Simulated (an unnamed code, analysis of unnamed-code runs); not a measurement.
# O_i (6-fold void) in Na2MoO4 (Fd-3m), charge 0, part 2 of 2

Wanted: the geometry of O_i (6-fold void) at charge 0 in Na2MoO4 (Fd-3m), and the states that it brings. We take a cell of 56 host atoms with 1 O put in.

unnamed code; plane-wave PAW DFT, PBEsol; relaxation and single points of a defect supercell.

So far. Step 2 (Relaxing the atoms, PBEsol): Among the atoms that came to bonding distance: O54–O57 1.49 Å (from 1.98).

### Step 3. Levels and charges at this geometry

Level of this step: plane-wave PAW DFT, PBEsol; single point of a neutral defect supercell on the structure relaxed with PBEsol; PAW set soft_1 (unnamed code).

This run also reports how far each state near the gap is spread.

q0.point/input.yaml reads:

```yaml
crystal:
  checkpoint: "../q0.relax_smeared.run"
  host: checkpoint
basis:
  ecutwfc: 420
  xc_grid: 2
hamiltonian:
  xc: pbesol
  pseudopotentials: { kind: paw, paw: { folder: soft_1 }, xc_functional: pbe }
kpoints:
  mp_grid: { grid: [1, 1, 1] }
scf:
  occupations: { method: fermi_dirac, width: 0.01 }
  max_iter: 80
output:
  forces: true
  eigenvalues: true
  charged_corrections:
    epsilon: 2.94
    static_epsilon: 6.43
    defect_position: [0.397476, 0.625, 0.352524]
  eigenstates: { localisation: true }
  populations: true
  band_densities: [{ bands: [v1, v1] }, { bands: [c1, c1] }]
  write_density: true
  write_potential: true
  volumetric_format: npy
checkpoint:
  read: "../q0.relax_smeared.run"
  write: "../q0.point.run"
  compress: false
  write_wavefunctions: false
  write_every: 100000
```

Command:

```bash
dft run input.yaml --threads 4 --pin off --max-ram 11304MiB --backend cpu --events-out ev --progress --plain --runs-dir out
```

Numbers of over 12 decimals in the logs are rounded to 6 here.

The program printed:

```text
[...]
crystal.checkpoint: the structure is that of <dir>, a `relax` run, at its step 16: its result, under pbesol at a charge of 0 e; 57 atoms read, 0 with a starting moment; crystal.structure_sha256 for this input is
[...]
Crystal: 57 atoms, lattice volume = 750.087 Å³
Basis set: ecut = 420 eV, 14771 PW (Γ), exchange–correlation on 128×128×128 points (8 copies of the dense FFT grid, shifted against one another)
Bands: 284, of which v1, the nominal top of the filled ones, is band 227 counted from 1 (226 counted from 0)
Symmetry: 1 space group operations
[...]
k-points: 1
[...]
Stability of the state it starts from, as read at its close in the unpolarized treatment: not read negative (Ritz values of 1 − χ₀K, real part plus size of imaginary part, from 1.2 to 1.2, by its mixing steps under no symmetry)
[...]
SCF iter   1: F=—  HF=-81332.757687 eV  |F-HF|=—  |Δ(HF+E_count)|=         —  Δρ=1.97e-6  dr2=2.97e-8  ethr=2.07e-11  ⟨swp⟩=3.0  Hψ=432  notcnv=0
[...]
SCF iter   2: F=-81332.757687 eV  HF=-81332.757687 eV  |F-HF|=1.46e-11  |Δ(HF+E_count)|=  7.86e-10  Δρ=9.70e-7  dr2=7.87e-9  ethr=6.54e-12  ⟨swp⟩=7.0  Hψ=1473  notcnv=0
SCF 1 converged in 2 iterations: F = -81332.757687 eV  dr2 = 7.87e-9
[...]
SCF converged after 2 iterations
Free energy (F): -81332.757687 eV
[...]
Internal energy: -81332.757687 eV  (E = F + TS)
E sigma→0 (E₀):  -81332.757687 eV
Fermi energy:    6.767890 eV
[...]
--- Forces (eV/Å), atoms counted from 1 ---
  atom   1  Na    -0.00002852    -0.00014458     0.00017111
  atom   2  Na     0.00030920    -0.00003998     0.00051469
  [... 5 atoms left out ...]
  atom   8  Na    -0.00039505     0.00049949     0.00012410
  [... 11 atoms left out ...]
  atom  20  Mo     0.00050378     0.00033452     0.00068766
  [... 1 atom left out ...]
  atom  22  Mo     0.00213823     0.00007884    -0.00249012
  [... 3 atoms left out ...]
  atom  26  O      0.00028071     0.00090181     0.00021065
  [... 3 atoms left out ...]
  atom  30  O     -0.00017392     0.00023349     0.00016594
  [... 5 atoms left out ...]
  atom  36  O      0.00094309     0.00000840    -0.00012687
  [... 5 atoms left out ...]
  atom  42  O     -0.00021559    -0.00097954    -0.00010687
  [... 6 atoms left out ...]
  atom  49  O     -0.00010315    -0.00026690     0.00017961
  [... 4 atoms left out ...]
  atom  54  O      0.00187425     0.00063277     0.00306275
  [... 2 atoms left out ...]
  atom  57  O     -0.00319288    -0.00015295    -0.00187921
  max |Σ_I F_I| component: 2.25e-4 eV/Å
--- Band table (eV) ---
[...]
--- Löwdin populations: 57 sites ---
  site symbol       q [e]
     0     Na      8.2627
     1     Na      8.2640
  [... 5 atoms left out ...]
     7     Na      8.2612
  [... 11 atoms left out ...]
    19     Mo     12.4192
  [... 1 atom left out ...]
    21     Mo     12.3939
  [... 3 atoms left out ...]
    25      O      6.6827
  [... 3 atoms left out ...]
    29      O      6.7084
  [... 5 atoms left out ...]
    35      O      6.6860
  [... 5 atoms left out ...]
    41      O      6.6438
  [... 6 atoms left out ...]
    48      O      6.6991
  [... 4 atoms left out ...]
    53      O      6.4099
  [... 2 atoms left out ...]
    56      O      6.4097
  spilling = 0.004656 (of n_electrons = 454.000000)
--- Band densities, each state counted as filled ---
  window                                       electrons  max residual (eV)  cut levels
  bands: [v1, v1]                               2.000000             1.4e-9           0
  bands: [c1, c1]                               2.000000             6.0e-5           0
```

The job ended after 4.2 s (4 threads of Arm Neoverse V1, shared host; peak memory 0.91 GiB).

States next to the filling edge at the first k-point, on the run's own zero (eigenstates.tsv). The participation number counts the atoms that a state is spread over, of 57; bands count from 0.

| spin | band | energy (eV) | occupation | participation | largest share on | share |
| --- | --- | --- | --- | --- | --- | --- |
| both | 221 | 4.180 | 2.00 | 18.7 | O39 | 0.09 |
| both | 222 | 4.196 | 2.00 | 22.2 | O53 | 0.09 |
| both | 223 | 4.215 | 2.00 | 22.7 | O33 | 0.09 |
| both | 224 | 4.219 | 2.00 | 24.6 | O41 | 0.06 |
| both | 225 | 4.300 | 2.00 | 9.3 | O26 | 0.17 |
| both | 226 | 5.253 | 2.00 | 3.1 | O54 | 0.40 |
| both | 227 | 8.282 | 0.00 | 3.3 | Mo22 | 0.52 |
| both | 228 | 8.700 | 0.00 | 17.7 | Mo24 | 0.13 |
| both | 229 | 8.711 | 0.00 | 12.0 | Mo18 | 0.18 |
| both | 230 | 8.743 | 0.00 | 14.1 | Mo19 | 0.20 |
| both | 231 | 8.763 | 0.00 | 18.5 | Mo19 | 0.13 |

Under PBEsol at the zone centre alone, the highest filled state is spread over 3 of 57 atoms, and the lowest empty one, 3.03 eV above it, is spread over 3 of 57 atoms.

Valence electrons by atom (Löwdin), nearest atoms first, with the excess over far atoms of the same element, which can also hold differences between inequivalent host sites (the log counts sites from 0):

| atom | distance from the centre (Å) | electrons | excess |
| --- | --- | --- | --- |
| O57 | 1.35 | 6.410 | -0.288 |
| Mo20 | 2.00 | 12.419 | -0.003 |
| Mo22 | 2.02 | 12.394 | -0.028 |
| O36 | 2.06 | 6.686 | -0.011 |
| O49 | 2.24 | 6.699 | 0.002 |
| O26 | 2.29 | 6.683 | -0.015 |
| O30 | 2.31 | 6.708 | 0.011 |
| O42 | 2.43 | 6.644 | -0.053 |

Smooth density of the highest filled band in the ac plane at fractional y = 0.625, through the centre, with atoms of Na and O within 0.45 Å of it.

Values in units of 1e-1 Å⁻³, 13 rows by 16 columns, each cell a mean:
```
0.0 0.0 0.0 0.0 0.0 0.1 0.0 0.0 0.0 0.0 0.0 0.0 0.0 0.0 0.0 0.0
0.0 0.1 0.1 0.0 0.0 0.0 0.0 0.0 0.0 0.0 0.0 0.0 0.0 0.0 0.0 0.0
0.0 0.0 0.0 0.0 0.0 0.0 0.0 0.0 0.0 0.0 0.0 0.0 0.0 0.0 0.0 0.0
0.0 0.0 0.0 0.0 0.0 0.0 0.0 0.0 0.0 0.0 0.0 0.0 0.0 0.0 0.0 0.0
0.0 0.0 0.0 0.0 0.0 0.0 0.0 0.0 0.0 0.0 0.0 0.0 0.0 0.0 0.0 0.0
0.0 0.0 0.0 0.0 0.0 0.0 0.0 0.0 0.0 0.0 0.0 0.0 0.0 0.0 0.0 0.0
0.0 0.0 0.0 0.0 0.0 0.0 0.0 0.0 0.0 0.0 0.0 0.0 0.0 0.0 0.0 0.0
0.0 0.0 0.1 0.0 0.0 0.0 0.0 0.0 0.0 0.1 0.1 0.0 0.0 0.0 0.0 0.0
0.0 0.1 0.0 0.0 0.0 0.1 0.2 0.1 0.0 0.0 0.0 0.0 0.0 0.0 0.0 0.0
0.0 0.0 0.0 0.0 0.0 0.9 4.4 0.7 0.0 0.0 0.0 0.0 0.0 0.0 0.0 0.0
0.0 0.0 0.1 0.3 0.7 0.5 4.5 2.1 0.2 0.0 0.0 0.0 0.0 0.0 0.0 0.0
0.0 0.0 0.1 0.9 6.7 2.7 0.1 0.2 0.1 0.0 0.0 0.0 0.0 0.0 0.0 0.0
0.0 0.0 0.0 0.1 0.6 1.2 0.2 0.0 0.0 0.0 0.0 0.0 0.0 0.0 0.0 0.0
```
Columns run along a (9.1 Å), rows up along c (9.1 Å). Atoms in or near the plane, at fractional coordinates: Na at (0.12, 0.63), Na at (0.65, 0.12), Na at (0.38, 0.86), Na at (0.87, 0.38), O at (0.39, 0.61), O at (0.90, 0.12), O at (0.11, 0.88), O at (0.62, 0.39), O at (0.13, 0.37), O at (0.64, 0.86), O at (0.30, 0.09), O at (0.86, 0.64), O at (0.41, 0.21).

Smooth density of the lowest empty band in the ac plane at fractional y = 0.625, through the centre, with atoms of Na and O within 0.45 Å of it.

Ten steps, logarithmic in the rise over the least value, from '_' (0.00 Å⁻³) to '@' (0.20 Å⁻³), each cell a mean:
```
______________........____________________________
__________________________________________________
__________________..__________....________________
____..________________________..::________________
____________________________________....__________
__________________________________..::::..________
____________________________________....__________
__________________________________________..______
__________________________________________....____
__________________________________________________
__________________________________________________
__________________________________________________
__......__________________________________________
..::::----::______________________________________
__..++@@%%--____________________..________________
____**@@%%--====::________________________________
____--++==##%%##==__..____________________________
______..++%%@@%%++--==..__________________________
______..++%%@@##==++##++::..______________________
________::++++==..==++++--..______________________
____________--++--..::--::..__....________________
__________..==##++::..::....______________________
____________..++++--::....________________________
______________::--::....__________________________
```
Columns run along a (9.1 Å), rows up along c (9.1 Å). Atoms in or near the plane, at fractional coordinates: Na at (0.12, 0.63), Na at (0.65, 0.12), Na at (0.38, 0.86), Na at (0.87, 0.38), O at (0.39, 0.61), O at (0.90, 0.12), O at (0.11, 0.88), O at (0.62, 0.39), O at (0.13, 0.37), O at (0.64, 0.86), O at (0.30, 0.09), O at (0.86, 0.64), O at (0.41, 0.21).

Valence density in the ac plane at fractional y = 0.625, through the centre, with atoms of Na and O within 0.45 Å of it. It is the smooth field of the valence electrons, not physical close to the nuclei.

Ten steps, logarithmic in the rise over the least value, from '0' (0 e/Å³) to '9' (19 e/Å³), each cell a mean:
```
2233211111000012210000011
2466420024410134542000001
2577520169841147763100000
2466420279951147763100000
1233210146620134542110000
0011100012100012222211100
0022100011110000111234321
0267510134431000001356641
1489820257742000001367752
0378620257752100000246641
0133200145542100000123320
0001000012322111100001100
0122210001111234320012210
0245421000001356641137751
1367641000001367742159971
1367631000001246531148851
0234421112221123210013320
0012211135652101100000100
0000111236764101110011221
1000013345764125751024553
1000125654442138983136774
2000136774210038972136764
2100025664100013531023543
2111112332000000100001222
```
Columns run along a (9.1 Å), rows up along c (9.1 Å). Atoms in or near the plane, at fractional coordinates: Na at (0.12, 0.63), Na at (0.65, 0.12), Na at (0.38, 0.86), Na at (0.87, 0.38), O at (0.39, 0.61), O at (0.90, 0.12), O at (0.11, 0.88), O at (0.62, 0.39), O at (0.13, 0.37), O at (0.64, 0.86), O at (0.30, 0.09), O at (0.86, 0.64), O at (0.41, 0.21).

From the caveats of place-levels on the PBEsol run of this state at the zone centre alone, each cut to its opening words:

- charge 0: its only k-point is the zone centre, where a defect's energies can be off by tenths of an eV or more
- charge 0: its displacements don't fall off away from the defect: farther atoms stand 0.02 Å off the host's places

### Step 4. What came out

```json
{
 "charge": "0",
 "total moment": "none, the run has no spin polarisation",
 "energy gained in the first finished relaxation of this state as set up": "5.33 eV, from the start as set up",
 "largest displacement from the places given at the start": "1.34 Å",
 "neighbours of O57": "O 1.49, Mo 1.96, Na 2.25, Na 2.49, O 2.53, O 2.70 Å",
 "highest filled state at the first k-point": "spread over 3 of 57 atoms",
 "lowest empty state at the first k-point": "3.03 eV above it, spread over 3 of 57 atoms"
}
```

In words: At charge 0 the cell relaxes by 5.33 eV from its start (a figure that depends in part on that start) in its first finished relaxation; after the last one (PBEsol) atoms stand up to 1.34 Å from the places given at the start; at the first k-point the highest filled state is spread over 3 of 57 atoms and the lowest empty one lies 3.03 eV above it. place-levels (PBEsol) holds charge 0 at 0 μB (lowest) and 2 μB (1.59 eV over the lowest), and puts (+1/0) at 0.54 eV above the valence top, with a gap of 4.45 eV. The energy fell by 5.332 eV from the randomly displaced start; against the sites as typed, O57 ends farthest off, by 1.34 Å, once the mean shift is taken out. O57 ends 1.35 Å from where it was put, so the defect's name tells the start alone. Keep in mind: sampling at the zone centre alone can move energies of charged and open-shell states by tenths of an eV or more in cells of this size; PBEsol makes the gap too small and tends to spread out bound carriers.

[Logs are printed without paths, hosts, clocks, repeated set-up lines and the standing remarks that a program may print on its own settings, such as how far it seeks lower states.]

[Hosts, paths, dates, database ids (printed as entryN), source tags and the programs' standing remarks are cut or masked in the printed files.]

[A defect's name tells the site on which it was built; relaxed atoms can leave that site.]

[For some hosts the program warned that the k-mesh of the response run may be too coarse for force constants and the static dielectric constant; such warnings are not shown here.]
